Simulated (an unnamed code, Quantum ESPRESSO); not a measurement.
## ZrO2 [001], tetragonal: pulling along c

The c axis is held at a set length while the cell relaxes sideways. How do the lateral strain and the stress follow? The strained cell has c along the load; unstrained it is a = 3.5839 Å, b = 3.5839 Å, c = 5.1760 Å, α = 90.00°, β = 90.00°, γ = 90.00°, with 6 atoms. The symmetry of the cell is held, so distortions that would lower it, which this phase may prefer, aren't tested.

Calculated with Quantum ESPRESSO 7.5, PBEsol, GBRV 1.5 ultrasoft potentials, cutoff 680 eV, Fermi–Dirac smearing 0.02 eV, k-mesh 8×8×6, no spin polarisation, no spin-orbit coupling.

Relaxed positions at 0 %:

```
atom       x       y       z
  Zr  0.0000  0.0000  0.0000
  Zr  0.5000  0.5000  0.5000
   O  0.0000  0.5000  0.2016
   O  0.0000  0.5000  0.7016
   O  0.5000  0.0000  0.2984
   O  0.5000  0.0000  0.7984
```

| ε_c (%) | a (Å) | c (Å) | ε_a (%) | σ (GPa, tension positive) |
| --- | --- | --- | --- | --- |
| −3 | 3.5968 | 5.0207 | 0.361 | −10.35 |
| −2 | 3.5923 | 5.0725 | 0.235 | −6.56 |
| 0 | 3.5839 | 5.1760 | 0.000 | −0.01 |
| 1 | 3.5801 | 5.2278 | −0.104 | 2.80 |
| 2 | 3.5766 | 5.2795 | −0.204 | 5.31 |
| 3 | 3.5731 | 5.3313 | −0.300 | 7.54 |

**Question.** Fit both responses and give the free strain and the stress at −1 %, a row left out above.

Least squares with y = y0 + y1 ε + y2 ε² (ε in %) gives ε_a = 0.002 + (−0.1100) ε + (0.0032) ε² and σ = −0.01 + (2.977) ε + (−0.155) ε² GPa. The linear terms put the ratio of free to applied strain at −0.110 and the Young modulus at 298 GPa.

At −1 % the free strain comes out as 0.115 %. The run itself gives 0.114 %, so the estimate misses by 0.001 %, a rounding's worth.

The stress comes out as −3.14 GPa. The run itself gives −3.12 GPa, so the estimate misses by 0.02 GPa; the fitted rows themselves lie up to 0.02 GPa off the law.

The negative ε² term means that the crystal stiffens in compression and softens in tension.

The same fit over all rows at other levels or in other programs gives the strain ratio = −0.110 with PBEsol (unnamed code) and −0.110 with PBEsol (Quantum ESPRESSO, PseudoDojo).

Wall times in the study that this comes from, which may hold more runs than are used here (PBEsol, ZrO2, 6 atoms), on shared hosts:

| program | run | k-mesh | cutoff | hardware | runs | wall time |
| --- | --- | --- | --- | --- | --- | --- |
| unnamed code | cell relaxation | 8×8×6 | 600 eV | 4 threads of AMD EPYC 7B13 (Zen 3) | 1 | 13 s |
| unnamed code | cell relaxation and bands | 8×8×6 | 600 eV | 4 threads of AMD EPYC 7B13 (Zen 3) | 5 | 7.1 to 14 s each |
| unnamed code | cell relaxation and bands | 8×8×5 | 600 eV | 4 threads of AMD EPYC 7B13 (Zen 3) | 2 | 9.8 to 11 s each |

[Logs are printed without paths, hosts, clocks, repeated set-up lines and the standing remarks that a program may print on its own settings, such as how far it seeks lower states.]
